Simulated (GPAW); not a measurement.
## TiO2 (Rutile): changed settings of a GW run in GPAW

Aim: change inputs of a GW run on TiO2 (Rutile) and see what moves.

Program: GPAW 26.7.0. Level of theory: LDA and many-body steps on it, plane waves. Results are calculated unless marked as measured.

## 1. The structure

Symmetry: P4_2/mnm, No. 136, tetragonal system. Conventional cell: a = 4.592 Å, b = 4.592 Å, c = 2.957 Å, α = 90.00°, β = 90.00°, γ = 90.00°. Ti has 6 O at 1.95 to 1.98 Å nearest. Nearest to O lie 3 Ti at 1.95 to 1.98 Å. Farther neighbours and most contacts between anions are not listed.

As a file:

```xyz
6
Lattice="4.5922 0.0000 0.0000 0.0000 4.5922 0.0000 0.0000 0.0000 2.9574" Properties=species:S:1:pos:R:3 pbc="T T T"
Ti    0.0000    0.0000    0.0000
Ti    2.2961    2.2961    1.4787
O     1.4004    1.4004    0.0000
O     0.8957    3.6965    1.4787
O     3.1918    3.1918    0.0000
O     3.6965    0.8957    1.4787
```

The cell and positions come from the Crystallography Open Database and are kept as given unless a step says otherwise.

## 2. Base

This step: GPAW 26.7.0; G0W0 on LDA, plane waves, PAW.

Now the one-shot GW correction: screening in the RPA, then the self-energy of the levels asked for.

File run.py:

```python
import json
import numpy as np
from gpaw.mpi import world
from gpaw.response.g0w0 import G0W0

gw = G0W0('full.gpw',
    filename='gw',
    kpts=[0],
    bands=(22, 26),
    ecut=60,
    nbands=65,
    integrate_gamma='WS',
    ppa=True)
gw.calculate()
res = {mode: {k: v for k, v in r.items() if k != 'sigma_eskwn'}
       for mode, r in gw.all_results.items()}

if world.rank == 0:
    with open('result.json', 'w') as f:
        json.dump(res, f, default=lambda x: x.tolist())
```

Command:

```
mpirun -n 4 gpaw python run.py
```

Numbers of over 12 decimals in the logs are rounded to 6 here.

The program printed:

```text
Using integrator: PointIntegrator
FrequencyGridDescriptor(from 0.000+0.000j to 0.000+27.211j eV, 2 points)
Nonperiodic BCs:  [False False False]
Using integrator: PointIntegrator
FrequencyGridDescriptor(from 0.000+0.000j to 0.000+27.211j eV, 2 points)
Nonperiodic BCs:  [False False False]
  ___  _ _ _
 |   || | | |
 | | || | | |
 |__ ||_____|
 |___|

BZ k-points: Symmetries present (total): 8

  [... matrices ...]
96 k-points: 4 x 4 x 6 Monkhorst-Pack grid + [1/8,1/8,1/12]
28 k-points in the irreducible part of the Brillouin zone
       k-points in crystal coordinates                weights
   0:     0.00000000    0.00000000    0.00000000          1/96
   1:     0.00000000    0.00000000    0.16666667          2/96
   2:     0.00000000    0.00000000    0.33333333          2/96
   3:     0.00000000    0.00000000    0.50000000          1/96
   4:     0.25000000   -0.25000000    0.00000000          2/96
   5:     0.25000000   -0.25000000    0.16666667          4/96
   6:     0.25000000   -0.25000000    0.33333333          4/96
   7:     0.25000000   -0.25000000    0.50000000          2/96
   8:     0.25000000    0.00000000    0.00000000          4/96
   9:     0.25000000    0.00000000    0.16666667          8/96
          ...
  27:     0.50000000    0.50000000    0.50000000          1/96

Distributing spins, k-points and bands (1 x 1 x 4) over 4 processes
Number of blocks: 1

Quasi particle states:
k-points (IBZ indices): [0]
Band range: (22, 26)
  [... matrices ...]
Computational parameters:
Plane wave cut-off: 60 eV
Number of bands: 65
Coulomb cutoff: None
Broadening: 0.1 eV

fxc modes: GW
Kernel: RPA
Using Godby-Needs plasmon-pole approximation:
  Fitting energy: i*E0, E0 = 1.000 Hartree
Summing all q:

Calculating screened Coulomb potential
No Coulomb truncation
FrequencyGridDescriptor(from 0.000+0.000j to 0.000+27.211j eV, 2 points)
Removing empty qpoint cache files...

Calculating chi0 body with:
    Ground state adapter containing:
    Number of spins: 1
    Number of kpoints: 96
    Number of irreducible kpoints: 28
    Number of completely occupied states: 24
    Number of partially occupied states: 24
    Occupied states memory: 4.805419921875 M / cpu

    Linear response parametrization:
    q_c: [0.0, 0.0, 1.3877787807814457e-17]
    Number of frequency points: 2
    Planewave cutoff: 60.0
    Number of bands: 65
    Number of planewaves: 67
    Broadening (eta): 1e-06
    comm.size: 4
    kncomm.size: 4
    blockcomm.size: 1

    Memory estimate of potentially large arrays:
        chi0_wGG: 0.136993 M / cpu
Integrating chi0 body.

Symmetries of q_c:
    Direct symmetries (Uq -> q): 8
    Indirect symmetries (TUq -> q): 0
In total 8 allowed symmetries.

  [... matrices ...]
28 groups of equivalent kpoints. 70.833333% reduction.

Integral kind: response function
Integrating chi0 head and wings.

Symmetries of q_c:
    Direct symmetries (Uq -> q): 8
    Indirect symmetries (TUq -> q): 0
In total 8 allowed symmetries.

  [... matrices ...]
28 groups of equivalent kpoints. 70.833333% reduction.

Integral kind: response function wings

Calculating chi0 body with:
    Ground state adapter containing:
    Number of spins: 1
    Number of kpoints: 96
    Number of irreducible kpoints: 28
    Number of completely occupied states: 24
    Number of partially occupied states: 24
    Occupied states memory: 4.805419921875 M / cpu

[... the further q-points ...]

Results:
f:      Occupation numbers
eps:     KS-eigenvalues [eV]
vxc:     KS vxc [eV]
exx:     Exact exchange [eV]
sigma:   Self-energies [eV]
dsigma:  Self-energy derivatives
Z:       Renormalization factors
qp:      QP-energies [eV]

k-point 0 (0): (0.000, 0.000, 0.000)                GW
band       f     eps     vxc     exx   sigma  dsigma       Z      qp
                                                                   GW
  22   1.000   4.837 -21.719 -26.023   4.999  -0.309   0.764   5.368
  23   1.000   5.283 -21.477 -25.959   5.140  -0.322   0.756   5.780
  24   0.000   7.106 -22.022 -13.410  -5.460  -0.308   0.764   9.514
  25   0.000   7.394 -21.601 -13.352  -5.262  -0.307   0.765   9.680
```

Elapsed: 78 s, on 4 MPI ranks of AMD EPYC 9R14 (Zen 4), shared host; peak memory 2.1 GiB; 5.1 min of CPU time.

This step gave:

```yaml
g0w0_gap_on_the_points_computed: 3.734 eV
least_direct_g0w0_gap_on_the_computed_points: 3.734 eV
z_at_the_valence_top: 0.7565
z_at_the_conduction_bottom: 0.7643
starting_gap_on_the_mesh: 1.823 eV
k_of_the_valence_top: 0, 0, 0
k_of_the_conduction_bottom: 0, 0, 0
```

The gap on the mesh goes from 1.82 eV to 3.73 eV, a correction of +1.91 eV.

## 3. Treatment of q = 0

run.py, as its differences from that of step 2:

```diff
@@ -9,5 +9,5 @@
     bands=(22, 26),
-    ecut=60,
-    nbands=65,
-    integrate_gamma='WS',
+    ecut=80,
+    nbands=101,
+    integrate_gamma='sphere',
     ppa=True)
```

Command:

```
mpirun -n 4 gpaw python run.py
```

The program printed:

```text
Using integrator: PointIntegrator
FrequencyGridDescriptor(from 0.000+0.000j to 0.000+27.211j eV, 2 points)
Nonperiodic BCs:  [False False False]
Using integrator: PointIntegrator
FrequencyGridDescriptor(from 0.000+0.000j to 0.000+27.211j eV, 2 points)
Nonperiodic BCs:  [False False False]
  ___  _ _ _
 |   || | | |
 | | || | | |
 |__ ||_____|
 |___|

BZ k-points: Symmetries present (total): 8

  [... matrices ...]
96 k-points: 4 x 4 x 6 Monkhorst-Pack grid + [1/8,1/8,1/12]
28 k-points in the irreducible part of the Brillouin zone
       k-points in crystal coordinates                weights
   0:     0.00000000    0.00000000    0.00000000          1/96
   1:     0.00000000    0.00000000    0.16666667          2/96
   2:     0.00000000    0.00000000    0.33333333          2/96
[...]
9:     0.25000000    0.00000000    0.16666667          8/96
          ...
  27:     0.50000000    0.50000000    0.50000000          1/96

Distributing spins, k-points and bands (1 x 1 x 4) over 4 processes
Number of blocks: 1

Quasi particle states:
k-points (IBZ indices): [0]
Band range: (22, 26)
  [... matrices ...]
Computational parameters:
Plane wave cut-off: 80 eV
Number of bands: 101
Coulomb cutoff: None
Broadening: 0.1 eV

fxc modes: GW
Kernel: RPA
Using Godby-Needs plasmon-pole approximation:
  Fitting energy: i*E0, E0 = 1.000 Hartree
Summing all q:

Calculating screened Coulomb potential
No Coulomb truncation
FrequencyGridDescriptor(from 0.000+0.000j to 0.000+27.211j eV, 2 points)
Removing empty qpoint cache files...

Calculating chi0 body with:
    Ground state adapter containing:
    Number of spins: 1
    Number of kpoints: 96
    Number of irreducible kpoints: 28
    Number of completely occupied states: 24
    Number of partially occupied states: 24
    Occupied states memory: 4.805419921875 M / cpu

    Linear response parametrization:
    q_c: [0.0, 0.0, 1.3877787807814457e-17]
    Number of frequency points: 2
    Planewave cutoff: 80.0
    Number of bands: 101
    Number of planewaves: 97
    Broadening (eta): 1e-06
    comm.size: 4
    kncomm.size: 4
    blockcomm.size: 1

    Memory estimate of potentially large arrays:
        chi0_wGG: 0.287140 M / cpu
Integrating chi0 body.

Symmetries of q_c:
    Direct symmetries (Uq -> q): 8
    Indirect symmetries (TUq -> q): 0
In total 8 allowed symmetries.

  [... matrices ...]
28 groups of equivalent kpoints. 70.833333% reduction.

Integral kind: response function
Integrating chi0 head and wings.

Symmetries of q_c:
    Direct symmetries (Uq -> q): 8
    Indirect symmetries (TUq -> q): 0
In total 8 allowed symmetries.

  [... matrices ...]
28 groups of equivalent kpoints. 70.833333% reduction.

Integral kind: response function wings

Calculating chi0 body with:
    Ground state adapter containing:
    Number of spins: 1
    Number of kpoints: 96
    Number of irreducible kpoints: 28
    Number of completely occupied states: 24
    Number of partially occupied states: 24
    Occupied states memory: 4.805419921875 M / cpu
[... the further q-points ...]

Results:
f:      Occupation numbers
eps:     KS-eigenvalues [eV]
vxc:     KS vxc [eV]
exx:     Exact exchange [eV]
sigma:   Self-energies [eV]
dsigma:  Self-energy derivatives
Z:       Renormalization factors
qp:      QP-energies [eV]

k-point 0 (0): (0.000, 0.000, 0.000)                GW
band       f     eps     vxc     exx   sigma  dsigma       Z      qp
                                                                   GW
  22   1.000   4.837 -21.719 -26.023   4.672  -0.302   0.768   5.120
  23   1.000   5.283 -21.477 -25.959   4.827  -0.313   0.761   5.545
  24   0.000   7.106 -22.022 -13.410  -5.663  -0.300   0.770   9.375
  25   0.000   7.394 -21.601 -13.352  -5.453  -0.297   0.771   9.549
```

It took 2 min on 4 MPI ranks; peak memory 2.1 GiB; 7.9 min of CPU time.

This step gave:

- G0W0 gap on the points computed: 3.830 eV
- least direct G0W0 gap on the computed points: 3.830 eV
- Z at the valence top: 0.7615
- Z at the conduction bottom: 0.7695
- starting gap on the mesh: 1.823 eV
- k of the valence top: 0, 0, 0
- k of the conduction bottom: 0, 0, 0

Against G0W0 in GPAW (4×4×6 mesh, 65 bands, screening to 60 eV, Godby-Needs plasmon pole), the gap moves by +0.096 eV.

## 4. More bands than the file holds

run.py, as its differences from that of step 3:

```diff
@@ -10,4 +10,4 @@
     ecut=80,
-    nbands=101,
-    integrate_gamma='sphere',
+    nbands=1230,
+    integrate_gamma='WS',
     ppa=True)
```

Command:

```
mpirun -n 4 gpaw python run.py
```

The program printed:

```text
Using integrator: PointIntegrator
FrequencyGridDescriptor(from 0.000+0.000j to 0.000+27.211j eV, 2 points)
Nonperiodic BCs:  [False False False]
Using integrator: PointIntegrator
FrequencyGridDescriptor(from 0.000+0.000j to 0.000+27.211j eV, 2 points)
Nonperiodic BCs:  [False False False]
  ___  _ _ _
 |   || | | |
 | | || | | |
 |__ ||_____|
 |___|

BZ k-points: Symmetries present (total): 8

  [... matrices ...]
96 k-points: 4 x 4 x 6 Monkhorst-Pack grid + [1/8,1/8,1/12]
28 k-points in the irreducible part of the Brillouin zone
       k-points in crystal coordinates                weights
   0:     0.00000000    0.00000000    0.00000000          1/96
   1:     0.00000000    0.00000000    0.16666667          2/96
   2:     0.00000000    0.00000000    0.33333333          2/96
[...]
9:     0.25000000    0.00000000    0.16666667          8/96
          ...
  27:     0.50000000    0.50000000    0.50000000          1/96

Distributing spins, k-points and bands (1 x 1 x 4) over 4 processes
Number of blocks: 1

Quasi particle states:
k-points (IBZ indices): [0]
Band range: (22, 26)
  [... matrices ...]
Computational parameters:
Plane wave cut-off: 80 eV
Number of bands: 1230
Coulomb cutoff: None
Broadening: 0.1 eV

fxc modes: GW
Kernel: RPA
Using Godby-Needs plasmon-pole approximation:
  Fitting energy: i*E0, E0 = 1.000 Hartree
Summing all q:

Calculating screened Coulomb potential
No Coulomb truncation
FrequencyGridDescriptor(from 0.000+0.000j to 0.000+27.211j eV, 2 points)
Removing empty qpoint cache files...

Calculating chi0 body with:
    Ground state adapter containing:
    Number of spins: 1
    Number of kpoints: 96
    Number of irreducible kpoints: 28
    Number of completely occupied states: 24
    Number of partially occupied states: 24
    Occupied states memory: 4.805419921875 M / cpu

    Linear response parametrization:
    q_c: [0.0, 0.0, 1.3877787807814457e-17]
    Number of frequency points: 2
    Planewave cutoff: 80.0
    Number of bands: 1230
    Number of planewaves: 97
    Broadening (eta): 1e-06
    comm.size: 4
    kncomm.size: 4
    blockcomm.size: 1

    Memory estimate of potentially large arrays:
        chi0_wGG: 0.287140 M / cpu
Integrating chi0 body.

Symmetries of q_c:
    Direct symmetries (Uq -> q): 8
    Indirect symmetries (TUq -> q): 0
In total 8 allowed symmetries.

  [... matrices ...]
28 groups of equivalent kpoints. 70.833333% reduction.

Integral kind: response function

--- the script ended with ---
AssertionError: Increase GS-nbands or decrease chi0-nbands!
```

The job ended after 13 s (4 MPI ranks; peak memory 1.1 GiB).

The run stopped with an error after 13 s.

The program's words: AssertionError: Increase GS-nbands or decrease chi0-nbands!

The fault put into this input: more bands than the file holds.

## 5. Side by side

Times are wall times on 4 MPI ranks of AMD EPYC 9R14 (Zen 4), shared host, good to a factor of about two.

```tsv
run	mesh	bands	screening cutoff (eV)	DFT gap (eV)	gap on the mesh (eV)	direct (eV)	time
base	4×4×6	65	60	1.823	3.734	3.734	78 s
treatment of q = 0	4×4×6	101	80	1.823	3.830	3.830	2 min
```

## 6. What came out

```
base               : 3.734 eV
treatment of q = 0 : 3.830 eV
known limits       : not at the basis limit
```

Treatment of q = 0: +0.096 eV against base (keys changed: ecut_chi, nbands and integrate_gamma; the shift is their joint effect). Bands and cutoff are finite, so the gap is not at the basis limit. The miss can reach some tenths of an eV and take either sign; the mesh is an error of its own. These stock PAW sets were not made for GW. In the G0W0 runs levels were corrected at 1 k point alone, so a gap called «on the mesh» is the least over those, and an edge elsewhere would be missed.

[Paths, hosts, dates, memory and timing lines, banners, echoed tables and standing remarks are left out of the program output.]

[Logs are printed without paths, hosts, clocks, repeated set-up lines and the standing remarks that a program may print on its own settings, such as how far it seeks lower states.]

[Runs of the session that timed out or met a known fault of the program may be left out.]

[Hosts, paths, dates, database ids (printed as entryN), source tags and the programs' standing remarks are cut or masked in the printed files.]
